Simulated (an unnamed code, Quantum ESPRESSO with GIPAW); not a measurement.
# Melt-quench, DFT and GIPAW on a model aluminoborate glass, part 2 of 2

LAMMPS, the unnamed code and Quantum ESPRESSO with GIPAW; PBE.

So far. Step 1 (Electric field gradients): ELF in the ac plane at fractional y = 0.246, with atoms of Al and B and Li and O within 0.2 Å of it. It is the smooth field of the valence electrons, not physical close to the nuclei.

### 3. GIPAW: job nmr

Level of this step: DFT, PBE, plane-wave PAW (pslibrary 1.0.0 recipes), scalar-relativistic, GIPAW shieldings (Quantum ESPRESSO with GIPAW).

A weak, long-wave magnetic field induces currents, and the field that they make at each nucleus is its shielding.

nmr.in

```
&inputgipaw
  job = 'nmr'
  prefix = 'x'
  tmp_dir = './tmp/'
  restart_mode = 'from_scratch'
  verbosity = 'low'
  q_gipaw = 0.01
  spline_ps = .true.
  conv_threshold = 1.0d-12
  use_nmr_macroscopic_shape = .false.
  pawproj(1) = .true.
  pawproj(2) = .true.
  pawproj(3) = .true.
  pawproj(4) = .true.
/
```

Command:

```console
$ mpirun -np 4 gipaw.x -in nmr.in > nmr.out
```

The log of the run:

```text
[banner, memory and clock lines left out]
[a note of our patched build left out]

     Parallelizing q-star over 1 images

     IMPORTANT: XC functional enforced from input :
     Exchange-correlation= PBE
                           (   1   4   3   4   0   0   0)
     Any further DFT definition will be discarded
     Please, verify this is what you really want

     Check: negative core charge=   -0.000004

     negative rho (up, down):  3.083E-04 0.000E+00
[...]
alpha_pv=     86.4893 eV

     spline_ps is .false., expect some extrapolation errors

     q-space interpolation up to    60.00 Rydberg

     GIPAW job: nmr
     NMR macroscopic correction: no
[...]
Computing the magnetic susceptibility     isolve=0    ethr=  0.1000E-11
     Starting from scratch
     k-point #    1 of     4      pool #  1
[...]
End of magnetic susceptibility calculation

     f-sum rule (1st term):
          -162.5740         -0.0279         -0.0266
            -0.0271       -162.5821         -0.0113
            -0.0270         -0.0108       -162.6147

     f-sum rule (2nd term):
            -3.2906          0.0274          0.0272
             0.0264         -3.2947          0.0126
             0.0272          0.0122         -3.2569

     f-sum rule (should be  -165.8818):
          -165.8646         -0.0005          0.0006
            -0.0006       -165.8769          0.0013
             0.0002          0.0014       -165.8716

[... susceptibilities left out ...]
     Contributions to the NMR chemical shifts: -------------------------------

     Macroscopic shape contribution in ppm:                    0.00
             0.0000          0.0000          0.0000
             0.0000          0.0000          0.0000
             0.0000          0.0000          0.0000

     Core contribution in ppm:

     Atom  1  Al  pos: (  0.686064  0.146764  0.881763)  core sigma:         766.76
     Atom  2  Al  pos: (  0.728384  0.939359  0.592850)  core sigma:         766.76
     Atom  3  Al  pos: (  0.994967  0.267667  0.657859)  core sigma:         766.76
     Atom  4  Al  pos: (  0.137224  0.634124  0.875517)  core sigma:         766.76
     Atom  5  B   pos: (  0.843943  0.480525  0.919290)  core sigma:         165.26
     Atom  6  B   pos: (  0.077714  0.780629  0.531422)  core sigma:         165.26
     Atom  7  B   pos: (  0.559292  0.938844  0.273725)  core sigma:         165.26
     Atom  8  B   pos: (  0.267428  0.765685  0.239246)  core sigma:         165.26
     Atom  9  B   pos: (  0.506754  0.459935  0.439899)  core sigma:         165.26
     Atom 10  B   pos: (  0.213915  0.314007  0.354777)  core sigma:         165.26
     Atom 11  B   pos: (  0.608118  0.630102  0.727323)  core sigma:         165.26
     Atom 12  B   pos: (  0.315940  0.290254  0.810768)  core sigma:         165.26
     Atom 13  Li  pos: (  0.746850  0.263872  0.272625)  core sigma:           0.00
     Atom 14  Li  pos: (  0.436498  0.397651  0.091163)  core sigma:           0.00
     Atom 15  Li  pos: (  0.338941  0.934538  0.814851)  core sigma:           0.00
     Atom 16  Li  pos: (  0.966722  0.534730  0.312905)  core sigma:           0.00
     Atom 17  Li  pos: (  0.699756  0.709011  1.088130)  core sigma:           0.00
     Atom 18  Li  pos: (  0.056332  1.231664  1.080577)  core sigma:           0.00
     Atom 19  O   pos: (  0.576845  0.809696  0.711840)  core sigma:         271.07
     Atom 20  O   pos: (  0.641399  0.909490  0.113741)  core sigma:         271.07
     Atom 21  O   pos: (  0.249073  0.250757  0.196641)  core sigma:         271.07
     Atom 22  O   pos: (  0.595287  0.517840  0.588392)  core sigma:         271.07
     Atom 23  O   pos: (  0.401596  0.863018  0.316170)  core sigma:         271.07
[...]
Atom 39  O   pos: (  0.946715  0.594635  1.037030)  core sigma:         271.07

     Bare contribution in ppm:

[...]
Atom 15  Li  pos: (  0.338941  0.934538  0.814851)  Total sigma:          82.49
[...]
Li     15    anisotropy:      6.42    eta:    0.4007
[...]
Atom 16  Li  pos: (  0.966722  0.534730  0.312905)  Total sigma:          80.83
[...]
Li     16    anisotropy:      9.01    eta:    0.8497
[...]
Atom 17  Li  pos: (  0.699756  0.709011  1.088130)  Total sigma:          81.16
[...]
Li     17    anisotropy:      8.22    eta:    0.6320
[...]
Atom 18  Li  pos: (  0.056332  1.231664  1.080577)  Total sigma:          80.65
[...]
Li     18    anisotropy:     11.95    eta:    0.7775
[...]
Atom 19  O   pos: (  0.576845  0.809696  0.711840)  Total sigma:         183.77
[...]
O      19    anisotropy:   -107.00    eta:    0.8014
[...]
Atom 20  O   pos: (  0.641399  0.909490  0.113741)  Total sigma:         179.05
[...]
O      20    anisotropy:    122.38    eta:    0.9160
[...]
Atom 21  O   pos: (  0.249073  0.250757  0.196641)  Total sigma:         121.81
[...]
O      21    anisotropy:   -202.92    eta:    0.9450
[...]
Atom 22  O   pos: (  0.595287  0.517840  0.588392)  Total sigma:         136.00
[...]
O      22    anisotropy:    -63.18    eta:    0.3073
[...]
Atom 23  O   pos: (  0.401596  0.863018  0.316170)  Total sigma:         137.96
[...]
O      23    anisotropy:   -160.13    eta:    0.8889
[...]
Atom 24  O   pos: (  0.303005  0.465062  0.853118)  Total sigma:         157.45
[...]
O      24    anisotropy:   -123.54    eta:    0.8208
[...]
Atom 25  O   pos: (  0.590730  0.465043  0.282275)  Total sigma:         164.39
[...]
O      25    anisotropy:   -135.97    eta:    0.9738
[...]
Atom 26  O   pos: (  0.819030  0.301090  0.996963)  Total sigma:         193.00
[...]
O      26    anisotropy:     32.22    eta:    0.8597
[...]
Atom 27  O   pos: (  0.035711  0.317219  0.419849)  Total sigma:         201.23
[...]
O      27    anisotropy:    -75.02    eta:    0.7402
[...]
Atom 28  O   pos: (  0.657215  0.042161  0.348036)  Total sigma:         178.92
[...]
O      28    anisotropy:   -114.56    eta:    0.7142
[...]
Atom 29  O   pos: (  0.810063  0.118661  0.682338)  Total sigma:         233.32
[...]
O      29    anisotropy:    -31.12    eta:    0.9833
[...]
Atom 30  O   pos: (  0.907262  0.815605  0.526664)  Total sigma:         159.05
[...]
O      30    anisotropy:   -131.20    eta:    0.3053
[...]
Atom 31  O   pos: (  0.256522  0.722660  0.065473)  Total sigma:         176.42
[...]
O      31    anisotropy:   -128.94    eta:    0.7430
[...]
Atom 32  O   pos: (  0.166522  0.188077  0.773189)  Total sigma:         182.05
[...]
O      32    anisotropy:    -89.37    eta:    0.5947
[...]
Atom 33  O   pos: (  0.469677  0.194864  0.825434)  Total sigma:         189.11
[...]
O      33    anisotropy:   -119.23    eta:    0.1172
[...]
Atom 34  O   pos: (  0.168944  0.777795  0.686296)  Total sigma:         178.23
[...]
O      34    anisotropy:   -120.54    eta:    0.6721
[...]
Atom 35  O   pos: (  0.141078  0.715301  0.364031)  Total sigma:         151.16
[...]
O      35    anisotropy:   -124.83    eta:    0.2259
[...]
Atom 36  O   pos: (  0.668177  0.564216  0.887485)  Total sigma:         172.18
[...]
O      36    anisotropy:   -105.39    eta:    0.3866
[...]
Atom 37  O   pos: (  0.952928  0.472505  0.758877)  Total sigma:         177.00
[...]
O      37    anisotropy:     21.82    eta:    0.8632
[...]
Atom 38  O   pos: (  0.338775  0.389958  0.469665)  Total sigma:         142.23
[...]
O      38    anisotropy:    127.50    eta:    0.8340
[...]
Atom 39  O   pos: (  0.946715  0.594635  1.037030)  Total sigma:         187.07
[...]
O      39    anisotropy:     18.19    eta:    0.7666
[...]
```

Hardware: 4 MPI ranks of Arm Neoverse V1, shared host.

This build of gipaw.x prints that it isn't audited and that its numbers are no references by themselves.

The f-sum rule, a check on cutoff and mesh, is missed by at most 0.017 electrons on its diagonal, or 4.4e-4 an atom.

### 4. NMR parameters atom by atom

To read the numbers as a spectroscopist would, each atom is sorted by its first and second neighbours.

Reference lines, from the same functional and files: 27Al: δ = (560.1 − σ) / 0.902, zero at aqueous Al3+, fitted to 7 measured sites in Al2O3, Al2PO4(OH)3, Al2SiO5, AlOOH, AlPO4 and Na2Al2B2O7, with a scatter of 4.0 ppm (standard error over the points kept); 11B: δ = (94.1 − σ) / 0.982, zero at BF3·OEt2, fitted to 4 measured sites in BN, Ca(BH4)2, CaB2Si2O8 and Na2Al2B2O7, with a scatter of 0.19 ppm (standard error over the points kept); 7Li: δ = (88.02 − σ), zero at aqueous Li+, fitted to 7 measured sites in Li2CO3, Li2O, Li2S, Li2Si2O5, Li3PO4, LiF and SrLi2SiO4, with a scatter of 0.56 ppm (standard error over the points kept); 17O: δ = (263.5 − σ) / 1.182, zero at liquid water, fitted to 7 measured sites in Al2O3, Li2SO4·H2O, MgO, Na2Si2O5 and SiO2, with a scatter of 5.0 ppm (standard error over the points kept). Those crystals were relaxed in atoms and cell by the unnamed code on the PAW set used for this model (soft_1). The σ that goes into the lines is σ_iso plus the shape term of a spherical sample, 7.3 ppm here. NaBH4 (an ordered model of a disordered phase, 8 ppm off the line) was left out of the boron fit. Of the shifts, some of 27Al (fitted from 12.6 to 70.3 ppm), some of 7Li (fitted from -0.65 to 2.8 ppm) and some of 17O (fitted from -8 to 109 ppm) lie beyond the fitted range, where the error can exceed the scatter.

The shieldings hold no macroscopic shape term. Neighbours count within bond cut-offs, each next neighbour once, also across a shared edge; Qn counts bridges to any network cation, and angles are those at anions between two network cations; modifiers count anions within a fixed reach (Li 2.6, Na and Ca 3.0, Sr 3.2, Ba 3.4, K 3.45 Å to O), and bonds to H stay out of an anion's mean; (×n) marks like atoms. Qn is a tetrahedron with n bridging anions; a number in brackets is a coordination number. C_Q is for 27Al, 11B, 7Li and 17O.

```tsv
atom	surroundings	further	mean bond (Å)	bridge angle (°)	σ_iso (ppm)	span (ppm)	δ_iso (ppm)	C_Q (MHz)	η_Q
Al1	Al[4]	next 2 Al, 3 B (an anion bridges three)	1.771	132	490.3	17.7	69.3	6.36	0.62
Al2	Al[4]	next 2 Al, 3 B (an anion bridges three)	1.762	130	493.7	19.0	65.4	3.39	0.11
Al3	Al[4]	next 3 Al, 3 B (an anion bridges three)	1.780	119	481.0	22.5	79.6	5.05	0.87
Al4	Al[5]	next 1 Al, 4 B (an anion bridges three) (a shared edge)	1.881	126	520.9	84.7	35.3	-5.64	0.81
B5	B[4]	next 3 Al, 1 B (an anion bridges three) (a shared edge)	1.485	113	85.6	7.6	1.2	-0.40	0.64
B6	B[3]	next 2 Al, 1 B	1.389	139	71.9	42.3	15.2	2.61	0.38
B7	B[3]	next 2 Al, 1 B	1.377	126	69.3	11.1	17.8	2.75	0.09
B8	B[3]	next 1 Al, 2 B	1.384	140	74.4	35.2	12.7	2.29	0.34
B9	B[3]	next 2 B	1.381	141	71.6	41.7	15.5	2.42	0.37
B10	B[3]	next 1 Al, 1 B	1.391	126	68.9	61.8	18.2	2.32	0.56
B11	B[3]	next 1 Al, 2 B	1.380	131	72.5	10.0	14.6	2.68	0.09
B12	B[3]	next 3 Al	1.384	139	70.9	13.2	16.2	2.50	0.14
Li13	Li[4]	-	2.070	-	80.69	6.9	0.04	-0.231	0.44
Li14	Li[4]	-	2.033	-	80.77	13.0	-0.04	-0.382	0.44
Li15	Li[5]	-	2.180	-	82.49	7.3	-1.75	0.088	0.83
Li16	Li[3]	-	1.938	-	80.83	11.6	-0.09	-0.261	0.53
Li17	Li[4]	-	2.002	-	81.16	10.0	-0.43	0.112	0.88
Li18	Li[3]	-	1.995	-	80.65	15.0	0.08	0.373	0.81
O19	bridging Al-O-B	near 1 Li	1.576	119	183.8	135.6	61.3	5.26	0.78
O20	bridging Al-O-B	near 1 Li	1.580	118	179.1	159.7	65.3	5.68	0.55
O21	non-bridging B-O	near 2 Li	1.321	-	121.8	266.8	113.7	3.82	0.33
O22	bridging B-O-B	-	1.372	150	136.0	69.7	101.7	-6.86	0.39
O23	bridging B-O-B	-	1.377	140	138.0	207.6	100.1	-6.35	0.77
O24	bridging Al-O-B	near 1 Li	1.588	140	157.4	157.3	83.6	-5.18	0.36
O25	non-bridging B-O	near 3 Li	1.357	-	164.4	180.1	77.7	3.97	0.57
O26	bridging Al-O-B	near 2 Li	1.637	119	193.0	41.5	53.5	-3.90	0.55
O27	bridging Al-O-B	near 2 Li	1.605	120	201.2	93.5	46.5	4.20	0.96
O28	bridging Al-O-B	near 1 Li	1.573	121	178.9	141.8	65.4	5.27	0.68
O29	O on 3 (AlAlAl)	-	1.801	-	233.3	41.3	19.4	3.44	0.24
O30	bridging Al-O-B	-	1.541	152	159.1	144.6	82.2	-4.76	0.99
O31	bridging Al-O-B	near 1 Li	1.632	142	176.4	160.9	67.5	-4.86	0.85
O32	bridging Al-O-B	near 2 Li	1.588	118	182.1	107.1	62.8	-3.71	0.98
O33	bridging Al-O-B	near 1 Li	1.558	159	189.1	123.9	56.8	-5.05	0.41
O34	bridging Al-O-B	near 1 Li	1.593	128	178.2	147.5	66.0	-5.20	0.98
O35	bridging B-O-B	near 1 Li	1.424	137	151.2	134.2	88.9	-6.81	0.68
O36	bridging B-O-B	near 2 Li	1.445	126	172.2	119.0	71.1	-6.26	0.84
O37	O on 3 (AlAlB)	-	1.755	-	177.0	28.1	67.0	3.94	0.91
O38	bridging B-O-B	-	1.406	132	142.2	162.9	96.5	-6.29	0.50
O39	bridging Al-O-B	near 2 Li	1.660	95	187.1	22.8	58.5	-3.12	0.87
```

Gathered by surroundings (P_Q = |C_Q| (1 + η²/3)^½):

```tsv
nucleus	surroundings	atoms	scale	mean (ppm)	range (ppm)	mean P_Q (MHz)
27Al	Al[4]	3	δ_iso	71.4	65.4 to 79.6	5.27
27Al	Al[5]	1	δ_iso	35.3	-	6.23
11B	B[3]	7	δ_iso	15.8	12.7 to 18.2	2.55
11B	B[4]	1	δ_iso	1.2	-	0.42
7Li	Li[3]	2	δ_iso	0.00	-0.09 to 0.08	0.342
7Li	Li[4]	3	δ_iso	-0.14	-0.43 to 0.04	0.252
7Li	Li[5]	1	δ_iso	-1.75	-	0.098
17O	non-bridging B-O	2	δ_iso	95.7	77.7 to 113.7	4.03
17O	bridging B-O-B	5	δ_iso	91.7	71.1 to 101.7	6.96
17O	O on 3 (AlAlB)	1	δ_iso	67.0	-	4.46
17O	bridging Al-O-B	12	δ_iso	64.1	46.5 to 83.6	5.12
17O	O on 3 (AlAlAl)	1	δ_iso	19.4	-	3.48
```

Simulated spectrum: 27Al fast MAS, 20 T (222.1 MHz), central transition to second order, lines broadened by 4 ppm; rigid lattice, with dipolar and J couplings and satellite transitions left out.

δ (ppm), intensity and a bar:
```
     97.7       0.00 
     95.1       0.00 
     92.5       0.00 
     89.9       0.00 
     87.3       0.01 
     84.7       0.01 
     82.0       0.04 #
     79.4       0.18 #####
     76.8       0.43 #############
     75.7       0.47 ##############
     74.2       0.39 ############
     71.6       0.18 #####
     69.0       0.19 ######
     66.3       0.58 #################
     63.9       1.00 ##############################
     63.7       0.99 ##############################
     61.1       0.45 ##############
     58.5       0.14 ####
     55.9       0.05 #
     53.3       0.01 
     50.6       0.01 
     48.0       0.01 
     45.4       0.01 
     42.8       0.01 
     40.2       0.01 
     37.6       0.03 #
     34.9       0.15 #####
     32.3       0.34 ##########
     30.6       0.41 ############
     29.7       0.39 ############
     27.1       0.19 ######
     24.5       0.07 ##
     21.8       0.01 
     19.2       0.01 
     16.6       0.00 
     14.0       0.00 
     11.4       0.00 
      8.8       0.00 
      6.4       0.00
```

Well-separated maxima, weaker and overlapping ones left out (ppm: height): 75.7: 0.47, 63.9: 1.00, 30.6: 0.41.

Simulated spectrum: 11B fast MAS, 11.7 T (159.9 MHz), central transition to second order, lines broadened by 1.8 ppm; rigid lattice, with dipolar and J couplings and satellite transitions left out.

(δ (ppm), intensity): (25.9, 0.00), (24.8, 0.00), (23.8, 0.00), (22.7, 0.00), (21.6, 0.00), (20.6, 0.01), (19.5, 0.01), (18.5, 0.03), (17.4, 0.08), (16.4, 0.16), (15.3, 0.34), (14.2, 0.60), (13.2, 0.76), (12.1, 0.90), (11.1, 1.00), (10.0, 0.94), (9.0, 0.88), (7.9, 0.88), (6.9, 0.86), (5.8, 0.70), (4.7, 0.53), (3.7, 0.38), (2.6, 0.31), (1.6, 0.66), (1.0, 0.79), (0.5, 0.62), (-0.5, 0.16), (-1.6, 0.05), (-2.7, 0.02), (-3.7, 0.01), (-4.8, 0.01), (-5.8, 0.00), (-6.9, 0.00), (-7.9, 0.00), (-9.0, 0.00), (-10.1, 0.00), (-11.0, 0.00)

Well-separated maxima, weaker and overlapping ones left out (ppm: height): 11.1: 1.00, 1.0: 0.79.

Simulated spectrum: 7Li fast MAS, 20 T (331.0 MHz), central transition to second order, lines broadened by 0.8 ppm; rigid lattice, with dipolar and J couplings and satellite transitions left out.

δ (ppm), intensity and a bar:
```
     3.36       0.00 
     3.12       0.00 
     2.88       0.00 
     2.64       0.01 
     2.40       0.01 
     2.16       0.01 
     1.92       0.01 
     1.68       0.01 
     1.44       0.02 
     1.20       0.02 #
     0.95       0.05 #
     0.71       0.12 ####
     0.47       0.33 ##########
     0.23       0.69 #####################
    -0.01       0.98 #############################
    -0.09       1.00 ##############################
    -0.25       0.91 ###########################
    -0.49       0.60 ##################
    -0.73       0.30 #########
    -0.97       0.14 ####
    -1.21       0.11 ###
    -1.45       0.17 #####
    -1.69       0.24 #######
    -1.75       0.24 #######
    -1.93       0.21 ######
    -2.17       0.12 ###
    -2.41       0.05 #
    -2.65       0.02 #
    -2.89       0.01 
    -3.13       0.01 
    -3.37       0.01 
    -3.61       0.01 
    -3.85       0.00 
    -4.09       0.00 
    -4.33       0.00 
    -4.57       0.00 
    -4.81       0.00 
    -5.03       0.00
```

Well-separated maxima, weaker and overlapping ones left out (ppm: height): -0.09: 1.00, -1.75: 0.24.

### 5. Beside measured glasses

The compositions differ from the model's, so these are comparisons of like units and no test of the model as a whole.

```tsv
nucleus	unit	quantity	model, mean	atoms	measured	in	source
11B	B[4]	δ_iso	1.2 ppm	1	0 ppm	magnesium, lithium, and sodium aluminoborate glasses	“Structural Dependence of Chemical Durability in Modified Aluminoborate Glasses” (2018; arxiv:1805.05191)
```

### 6. Outcome

```yaml
non_bridging_anions_per_network_cation: 0.17
share_of_four_coordinate_boron: 1 of 8
27al_al_with_4_neighbours: 3 atoms, mean δ_iso 71.4 ppm, mean P_Q 5.27 MHz
27al_al_with_5_neighbours: 1 atom, mean δ_iso 35.3 ppm, mean P_Q 6.23 MHz
11b_b_with_3_neighbours: 7 atoms, mean δ_iso 15.8 ppm, mean P_Q 2.55 MHz
11b_b_with_4_neighbours: 1 atom, mean δ_iso 1.2 ppm, mean P_Q 0.42 MHz
7li_li_with_3_neighbours: 2 atoms, mean δ_iso 0.00 ppm, mean P_Q 0.34 MHz
7li_li_with_4_neighbours: 3 atoms, mean δ_iso -0.14 ppm, mean P_Q 0.25 MHz
7li_li_with_5_neighbours: 1 atom, mean δ_iso -1.75 ppm, mean P_Q 0.10 MHz
17o_non_bridging_b_o: 2 atoms, mean δ_iso 95.7 ppm, mean P_Q 4.03 MHz
17o_bridging_b_o_b: 5 atoms, mean δ_iso 91.7 ppm, mean P_Q 6.96 MHz
17o_o_on_3_alalb: 1 atom, mean δ_iso 67.0 ppm, mean P_Q 4.46 MHz
17o_bridging_al_o_b: 12 atoms, mean δ_iso 64.1 ppm, mean P_Q 5.12 MHz
17o_o_on_3_alalal: 1 atom, mean δ_iso 19.4 ppm, mean P_Q 3.48 MHz
```

**Reading.** The 39 atoms fall into 12 classes of surroundings; 27Al covers δ_iso 35.3 to 79.6 ppm over Al[4] and Al[5]. Higher coordination shields Al: the mean shift drops by 36 ppm for each further neighbour, judged on single atoms in some classes. Higher coordination shields B: the mean shift drops by 15 ppm for each further neighbour, judged on single atoms in some classes. Planar BO3 has the far larger coupling (P_Q 2.6 against 0.4 MHz), which broadens its line and pulls it towards the narrow BO4 line, the more so the weaker the magnet. The 7Li shift falls as the mean bond lengthens (correlation -0.79 over 6 atoms). Non-bridging oxygens have smaller couplings than bridging ones (mean P_Q 4.0 against 5.7 MHz), as their bonds to the modifiers are more ionic. The model's mean 11B shift in B[4] lies 1.2 ppm from the measured value. Not shown: 1 further run without a result: gipaw.x (a loose SCF threshold) reached its time limit. A cell this small, quenched at 100 K/ps, samples local units but gives no reliable shares of them. Strain and the lack of motion tend to raise the couplings of tetrahedral and modifier sites above measured ones. In tests on four oxide crystals this set-up gave field gradients 4 to 9 % above those of a second PAW code at oxygen, and 6 % below at Al in corundum. The k mesh (2×2×2, shifted) is coarse and was not converged for this cell.

[Banner, clock, file and message-heading lines were taken out of the pw.x and gipaw.x logs.]

[Logs are printed without paths, hosts, clocks, repeated set-up lines and the standing remarks that a program may print on its own settings, such as how far it seeks lower states.]

[Hosts, paths, dates, database ids (printed as entryN), source tags and the programs' standing remarks are cut or masked in the printed files.]

[Where a shifted k mesh is named, it is that of the shielding runs; field gradients and relaxations by the unnamed code can have run on the unshifted mesh.]

[This study's Quantum ESPRESSO runs used a patched development version (8.0dev).]
